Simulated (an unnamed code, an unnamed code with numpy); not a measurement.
## SiC (Moissanite 3C): strain of the second free axis against imposed strain, fitted and tested on a withheld row

System: SiC (Moissanite 3C), 1 Si and 1 C in the cell. From the study “SiC (Moissanite 3C) under uniaxial strain along [110]”.

Method: DFT r2SCAN, scalar-relativistic, plane waves, PAW; PAW set soft_1 (unnamed code). Settings shared by all rows: cutoff 500 eV, 8×8×8 k-mesh. Under compression the gap changes by -106 meV for each per cent of compression (line through 5 points, worst residual 2 meV). Under tension the gap changes by -97 meV for each per cent of tension (line through 5 points, worst residual 1 meV). The strain splits the valence top: the next level lies 96 meV below it at -1 % and 17 meV below it at +1 %. Without spin–orbit coupling, spacings that are not well above its splitting, and the hole masses, are not those of the real crystal. Semilocal functionals usually give gaps that are too small, and light masses that are too light along with them.

Strain along [110] imposed, the two axes across it free; first free axis [1-10], second [001].

Results; the value marked ? is withheld:

```csv
imposed strain,strain of the second free axis
-0.02,0.00680
-0.015,0.00512
-0.01,0.00343
-0.005,0.00171
0,0.00000
0.005,?
0.01,-0.00348
0.015,-0.00523
0.02,-0.00698
```

Fit the rows given and predict the strain of the second free axis at imposed strain = 0.005.

**Law.** Within linear elasticity a free axis answers in proportion to the imposed strain x; a constant takes up the residual stress of the start and a quadratic term the anharmonic part. In symbols, η = c0 + c1 x + c2 x².

**Fit.** Least squares on 8 rows gives c0 = -4.2540e-6, c1 = -0.344779 and c2 = -0.216855.

```csv
imposed strain,computed,fit,computed − fit
-0.02,0.00680,0.006805,-0.000005
-0.015,0.00512,0.005119,0.000001
-0.01,0.00343,0.003422,0.000008
-0.005,0.00171,0.001714,-0.000004
0,0.00000,-0.000004,0.000004
0.01,-0.00348,-0.003474,-0.000006
0.015,-0.00523,-0.005225,-0.000005
0.02,-0.00698,-0.006987,0.000007
```

The ratio is c1 = -0.345.

**Prediction.** At imposed strain = 0.005 the law predicts -0.001734. The computed value is -0.00171, 0.000024 above the prediction (1.4 % of it). The row lies between fitted rows, so this is an interpolation. The miss is 4.3 times the rms residual of the fit, 0.000005.

Wall times in the study that this comes from, which may hold more runs than are used here (unnamed code, r2SCAN, SiC, 2 atoms, k-mesh 8×8×8, cutoff 500 eV), all on 4 threads of Intel Xeon at 2.70GHz, shared host:

| run | dense mesh | runs | wall time |
| --- | --- | --- | --- |
| SCF | – | 2 | 1.1 to 1.2 s each |
| cell relaxation | – | 2 | 1.7 to 3.6 s each |
| SCF, dense-mesh levels and bands, from a saved state | 16×16×16 | 1 | 2.8 s |
| SCF and states at listed k-points, from a saved state | – | 15 | 1.4 to 3.9 s each |
| relaxation of atoms | – | 17 | 5.8 to 8 s each |
| SCF, dense-mesh levels and bands, from a saved state | 8×8×8 | 8 | 2.3 to 3.6 s each |

Each time is that of one step. Some steps read the files of earlier runs, which need not all be listed here.

[Launcher and loader lines and one remark on files are left out of these logs.]

[Logs are printed without paths, hosts, clocks, repeated set-up lines and the standing remarks that a program may print on its own settings, such as how far it seeks lower states.]

[Hosts, paths, dates, database ids (printed as entryN), source tags and the programs' standing remarks are cut or masked in the printed files.]
